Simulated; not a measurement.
# Bands by layer and vacuum level of the (001) face of GeAs (8-atom slab), part 2 of 2

Aim: the bands that angle-resolved photoemission would see on the (001) face of GeAs (8-atom slab), and the vacuum level.

DFT, LDA, plane-wave PAW, default files, scalar-relativistic.

So far, work function, upper face (eV): step 3 (relaxing the atoms) 4.53.

### 4. Layer-resolved bands, DOS and potential (continued)

The planar mean, electrostatic potential oscillates, so the rows of the table below give means over windows of 1 Å about each position, cut where the curve ends. Its maxima inside the range that stand out by 2 % of the span (Å: eV): 1.6: 5.49, 8.7: 2.35, 11.6: 2.19, 14.4: 0.737. Its minima: 7.4: -9.42, 10.3: -9.57, 13.4: -9.79, 15.4: -9.69.

From the Fermi level. The planar mean, electrostatic potential by z; means over each step:

```csv
z (Å),"planar mean, electrostatic potential (eV)"
0,5.19
1,5.44
2,5.49
3,5.49
4,5.47
5,5.24
6,2.08
7,-6.19
8,-3.88
9,0.345
10,-7.04
11,-3.27
12,0.121
13,-7.81
14,-3.11
15,-4.98
16,-6.70
17,2.05
18,4.33
19,4.47
20,4.48
21,4.48
22,4.56
23,4.88
```

Shapes are the site's partial DOS without matrix elements, which overweights lines from ligand s bands. Table of intensity by emission energy less the core level's binding energy, zero at the Fermi level; read off at these points; 7 of 10 lines; values in % of the unpolarised maximum:

```csv
emission energy less the core level's binding energy (eV),Ge K-beta valence,"Ge K-beta valence, E along x","Ge K-beta valence, E along y","Ge K-beta valence, E along z",Ge L3-N1,As K-beta valence,"As K-beta valence, E along x"
-26.0,0.624,0.647,0.647,0.577,0.235,0.704,0.697
-25.0,0.717,0.744,0.744,0.663,0.272,0.881,0.877
-24.0,0.788,0.819,0.819,0.726,0.306,0.890,0.885
-23.0,0.871,0.906,0.906,0.798,0.351,0.866,0.858
-22.0,0.991,1.03,1.03,0.905,0.410,0.922,0.914
-21.0,1.15,1.20,1.20,1.05,0.488,1.03,1.02
-20.0,1.36,1.42,1.42,1.23,0.593,1.17,1.16
-19.0,1.65,1.72,1.72,1.48,0.741,1.35,1.35
-18.0,2.06,2.16,2.16,1.85,0.963,1.60,1.60
-17.0,2.69,2.84,2.84,2.41,1.33,1.95,1.96
-16.0,3.81,4.02,4.02,3.40,2.08,2.48,2.50
-15.0,6.16,6.50,6.50,5.48,4.51,3.42,3.46
-14.0,11.5,12.2,12.2,10.1,14.5,5.19,5.28
-13.0,20.4,21.8,21.8,17.6,26.0,7.68,7.93
-12.0,29.4,31.3,31.3,25.6,32.4,9.99,10.4
-11.5,31.2,33.4,33.4,26.8,32.0,10.9,11.4
-11.0,29.7,32.2,32.2,24.6,27.3,12.0,12.6
-10.0,21.6,24.2,24.2,16.5,26.9,17.1,18.2
-9.0,18.1,19.8,19.8,14.5,74.1,27.3,29.2
-8.0,20.6,22.0,22.0,17.9,97.9,33.8,35.7
-7.0,25.8,27.7,27.7,21.9,67.1,34.9,36.7
-6.0,38.7,42.2,42.2,31.5,35.0,40.9,43.6
-5.0,62.7,65.0,65.0,58.1,22.4,57.6,60.6
-4.0,86.8,86.0,86.0,88.3,19.1,79.2,80.6
-3.0,99.4,95.8,95.8,106,18.6,95.6,92.6
-2.8,99.9,96.0,96.0,108,18.8,97.5,93.4
-2.7,100.0,95.9,95.9,108,18.8,98.3,93.7
-2.0,95.7,92.7,92.7,102,20.1,99.7,91.6
-1.0,76.8,77.6,77.6,74.6,22.0,89.9,76.9
0.0,46.1,47.5,47.5,42.2,13.2,61.2,48.4
1.0,22.1,22.6,22.6,20.5,3.62,30.2,24.1
```

Shapes are the site's partial DOS without matrix elements, which overweights lines from ligand s bands. Emission peaks, by row:

```csv
line,energy (eV),height (%)
Ge K-beta valence,-11.5,31.22
Ge K-beta valence,-2.75,100
"Ge K-beta valence, E along x",-11.45,33.42
"Ge K-beta valence, E along x",-2.8,96
"Ge K-beta valence, E along y",-11.45,33.42
"Ge K-beta valence, E along y",-2.8,96
"Ge K-beta valence, E along z",-11.55,26.9
"Ge K-beta valence, E along z",-2.7,108
Ge L3-N1,-11.8,32.84
Ge L3-N1,-8.25,100
Ge L3-N1,-1.2,22.31
As K-beta valence,-2.2,100
"As K-beta valence, E along x",-2.6,93.75
"As K-beta valence, E along y",-2.6,93.75
"As K-beta valence, E along z",-1.5,117.3
As L3-N1,-11.3,100
As L3-N1,-7.5,28.85
```

Table of broadened DOS, unweighted empty DOS by E, zero at the Fermi level; read off at these points:

E (eV), broadened DOS, unweighted empty DOS (states/eV/cell) and a bar:
```
    -0.93       0.00 
    -0.82       0.00 
    -0.62       0.03 
    -0.53       0.08 #
    -0.33       0.39 ###
    -0.23       0.71 ######
    -0.12       1.14 ##########
    -0.03       1.64 ##############
     0.07       2.11 ###################
     0.17       2.46 ######################
     0.28       2.66 ########################
     0.47       2.66 ########################
     0.57       2.57 #######################
     0.78       2.53 ######################
     0.88       2.65 #######################
     0.97       2.84 #########################
     1.18       3.26 #############################
     1.27       3.38 ##############################
     1.38       3.39 ##############################
     1.57       3.22 ############################
     1.68       3.10 ###########################
     1.88       2.93 ##########################
     1.98       2.95 ##########################
```

The spectra weight each projected shell by its atomic cross section (Dirac–Hartree–Slater) and angular factor, for unpolarised light with the analyser at 90° from the beam. Broadening, on top of any smearing of the DOS itself: a Gaussian of 0.6 eV and a Lorentzian of 0.1 eV plus 0 times the binding energy (full widths), Fermi edge at 77 K. Each atom is damped by exp[−depth/(λ cos θ)], θ = 0° from the normal, λ from the universal curve. Curves are cut 10 eV under the photon energy, above any shell that the free atom's threshold puts out of reach, or at the lower edge of the window: 11.2 eV at 21.2 eV, 26.9 eV at 100 eV, 26.9 eV at 1486.7 eV and 26.9 eV at 5950 eV. Dipole terms alone, which is rough above 3 keV; no background, satellites or final-state effects.

Share of each shell in the spectrum's area (%), by photon energy:

```csv
shell,21.2 eV,100 eV,1486.7 eV,5950 eV
Ge 4s,0.0,1.3,5.6,23.7
Ge 4p,26.4,0.5,3.6,5.8
Ge 3d,0.0,95.7,76.1,26.8
As 4s,0.1,1.6,7.1,30.7
As 4p,73.5,0.9,7.5,12.9
```

Regions along c: top from 14.6 to 19.8 Å, middle from 10.1 to 12.7 Å, bottom from 3.0 to 8.7 Å.

States with weight above 0.08 nearest the zero at M of the zone, within the window kept, -8.0 to 2.5 eV (levels that the program groups as degenerate share a row):

```csv
E (eV),"weight, total","weight, top","weight, middle","weight, bottom"
-6.78,1.00,0.39,0.28,0.01
-6.32,2.00,0.70,0.35,0.02
-5.53,2.00,0.31,0.50,0.55
-4.61,2.00,0.66,0.23,0.76
-4.05,2.00,0.28,0.39,0.68
-2.43,1.00,0.22,0.29,0.06
-2.15,1.00,0.24,0.30,0.21
-0.98,1.00,0.34,0.20,0.23
0.02,1.00,0.09,0.08,0.73
2.07,1.00,0.38,0.18,0.18
```

States with weight above 0.08 nearest the zero at Γ of the zone, within the window kept, -8.0 to 2.5 eV (levels that the program groups as degenerate share a row):

```csv
E (eV),"weight, total","weight, top","weight, middle","weight, bottom"
-3.78,1.00,0.15,0.36,0.20
-3.23,2.00,0.70,0.34,0.02
-2.94,1.00,0.30,0.18,0.26
-2.46,2.00,0.31,0.50,0.52
-2.40,1.00,0.23,0.13,0.41
-1.62,2.00,0.73,0.21,0.66
-1.13,2.00,0.21,0.37,0.81
-0.95,1.00,0.27,0.18,0.32
0.01,1.00,0.09,0.24,0.45
2.37,1.00,0.43,0.22,0.04
```

States with weight above 0.08 nearest the zero at X of the zone, within the window kept, -8.0 to 2.5 eV (levels that the program groups as degenerate share a row):

```csv
E (eV),"weight, total","weight, top","weight, middle","weight, bottom"
-1.26,1.00,0.13,0.10,0.63
-0.74,1.00,0.11,0.29,0.00
-0.48,1.00,0.61,0.09,0.02
-0.30,1.00,0.18,0.23,0.13
0.31,1.00,0.29,0.18,0.19
0.50,1.00,0.01,0.02,0.94
0.80,1.00,0.46,0.16,0.01
1.16,1.00,0.39,0.11,0.08
1.33,1.00,0.54,0.27,0.04
1.71,1.00,0.20,0.15,0.08
```

The largest force component on a free atom is 0.076 eV/Å, so the geometry isn't quite at rest for these settings. The work function differs by 0.06 eV from that of the relaxation's coarser mesh, a measure of the mesh error. At the Fermi level the DOS is 4.22 states/eV a cell, and on the broadened curves As 4p holds 57 % of the total there.

### 5. Other settings

This step: DFT, LDA, plane-wave PAW, default files, scalar-relativistic; changed: kpoints.mp_grid.grid = [15, 15, 1], scf.convergence.dr2_threshold = 1e-08.

Some settings are changed to see whether the read-outs move.

Input file input.yaml:

```yaml
crystal:
  lattice:
    - [3.715, 0.0, 0.0]
    - [0.0, 3.715, 0.0]
    - [0.0, 0.0, 23.249552]
  atoms:
    - { symbol: Ge, position: [1.0, 1.0, 0.6684564979] }
    - { symbol: As, position: [0.5, 0.5, 0.6807551505] }
    - { symbol: Ge, position: [0.5, 0.5, 0.5717345418] }
    - { symbol: As, position: [1.0, 1.0, 0.5574006829] }
    - { symbol: Ge, position: [1.0, 1.0, 0.448075387] }
    - { symbol: As, position: [0.5, 0.5, 0.426502842] }
    - { symbol: Ge, position: [0.5, 0.5, 0.322653615] }
    - { symbol: As, position: [1.0, 1.0, 0.30108107] }
kpoints:
  mp_grid: { grid: [15, 15, 1] }
scf:
  occupations: { method: fermi_dirac, width: 0.05 }
  n_extra_bands: 10
  convergence: { dr2_threshold: 1.0e-08 }
hamiltonian:
  xc: lda
  pseudopotentials: { kind: paw }
output:
  forces: true
  write_potential: true
  volumetric_format: []
  dos:
    projected: true
    de: 0.05
    e_range: [-30, 12]
    method: { smearing: { sigma: 0.15, scheme: gaussian } }
efield:
  axis: 3
  dipole_correction: true
```

Run with:

```
$ dft run input.yaml --threads 4 --pin off --max-ram 14336MiB --backend cpu --events-out ev --progress --plain --runs-dir out
```

The job ended after 28 s (4 threads of Arm Neoverse V2, shared host; peak memory 1 GiB).

Numbers from this step:

| Item | Value |
| --- | --- |
| free energy | -35955.8969 eV |
| energy at zero smearing | -35955.8798 eV |
| smearing term TS | 0.03425 eV |
| Fermi energy | 2.640 eV |
| share of occupied states in no projected shell | 0.0035 of the occupied states in the window |
| DOS at the Fermi level | 4.073 states/eV/cell |
| work function, upper face | 4.497 eV |
| work function, lower face | 5.49 eV |

The DOS has structure finer than the step of the table below, so its rows give means over 1 eV, whole bins alone (the curve runs from -26.9 to 2.73 eV). Peaks (eV: height): total -24.8: 95.6; As 4p -3.2: 2.68, -2.5: 2.67, -0.4: 2.90, 1.3: 1.03; Ge 4p -3.2: 2.01, -2.5: 1.87, 1.3: 2.19, 2.4: 2.39; Ge 4s -11.5: 0.548, -8.3: 2.05, -7.5: 1.64, -6.9: 1.09; As 4s -11.4: 2.54, -7.5: 0.713.

The DOS by E, zero at the Fermi level; means over each step; values in states/eV/cell:

```csv
E (eV),total,As 4p,Ge 4p,Ge 4s,As 4s,Ge 3d
-26,0,0,0,0,0,0
-25,36.1,0.0143,0.00173,1.5e-4,0.00680,36.1
-24,3.89,0.00148,1.3e-4,9.1e-6,6.6e-4,3.89
-23,0,0,0,0,0,0
-22,0,0,0,0,0,0
-21,0,0,0,0,0,0
-20,0,0,0,0,0,0
-19,0,0,0,0,0,0
-18,0,0,0,0,0,0
-17,0,0,0,0,0,0
-16,0,0,0,0,0,0
-15,0,0,3.3e-6,2.4e-5,3.0e-5,0
-14,0.434,0.0253,0.0543,0.148,0.205,0
-13,1.27,0.0979,0.229,0.336,0.600,3.2e-4
-12,2.44,0.150,0.502,0.440,1.34,0.00180
-11,2.98,0.0958,0.555,0.327,2.00,0.00362
-10,0.924,0.0492,0.151,0.0643,0.657,8.0e-4
-9,1.77,0.572,0.0652,0.998,0.133,7.1e-4
-8,2.90,0.773,0.172,1.55,0.397,0.00111
-7,2.02,0.470,0.141,0.939,0.458,9.0e-4
-6,1.16,0.368,0.244,0.318,0.228,4.0e-4
-5,2.03,0.899,0.786,0.205,0.129,7.1e-4
-4,3.18,1.58,1.27,0.191,0.113,0.00157
-3,4.36,2.29,1.67,0.220,0.130,0.00227
-2,4.30,2.36,1.52,0.224,0.142,0.00241
-1,4.09,2.27,1.29,0.322,0.149,0.00209
0,3.57,2.13,0.890,0.362,0.114,0.00180
1,3.00,1.00,1.36,0.352,0.181,9.4e-4
2,3.28,0.725,1.95,0.170,0.264,6.1e-4
```

The two runs compared:

```csv
quantity,this run,base run,difference
"work function, upper face (eV)",4.4973,4.4787,0.0186
"work function, lower face (eV)",5.49,5.4875,0.00250
DOS at the Fermi level (states/eV/cell),4.073,4.2179,-0.145
```

The work function move by 0.02 eV at most against the base run, so this change doesn't matter for them.

### 6. What came out

- work function: 4.48 eV (other face 5.49 eV)

**Reading.** The Fermi level of the (001) face of GeAs (8-atom slab) lies 4.48 eV (other face 5.49 eV) below the vacuum. No level with weight over 0.3 between −3.0 and 2.5 eV at the labelled points has over 60 % of its weight in the top region and under 6 % in the middle, the test used here for a surface state; levels near these limits can still be surface states of a thicker slab. At 21.2 eV the valence spectrum has its highest listed peaks within 10.8 eV at 2.4 eV (As 4p) and 8.4 eV (As 4p). At 1486.7 eV the valence spectrum has its highest listed peaks within 13 eV at 1.4 eV (As 4p), 2.4 eV (As 4p), 7.5 eV (Ge 4s), 8.4 eV (Ge 4s) and 11.4 eV (As 4s), and the deeper Ge 3d line at 24.8 eV is higher still (without the spin–orbit splitting that a measurement shows). The shell named is the one with most of the intensity, cross sections included, not always the one with most states there. In the main run, from 1486.7 eV towards hard X-rays the As 4s share grows by 24 points, as its cross section falls more slowly with photon energy than those of the shells it gains on. Semilocal functionals put filled localised shells such as Ge 3d too near the top of the filled states. Small or evenly spaced maxima in the DOS and spectra can be ripples of the k-mesh or the slab's few quantum-well levels. The slab's own atoms span 8.8 Å, so bulk bands appear as a few quantum-well levels, and states of the two faces can mix.

[Logs are printed without paths, hosts, clocks, repeated set-up lines and the standing remarks that a program may print on its own settings, such as how far it seeks lower states.]

[Hosts, paths, dates, database ids (printed as entryN), source tags and the programs' standing remarks are cut or masked in the printed files.]

[Maps of the electrostatic potential energy from the program leave out the sawtooth potential of an applied field or a dipole correction, so their vacuum need not be flat; work functions include it.]
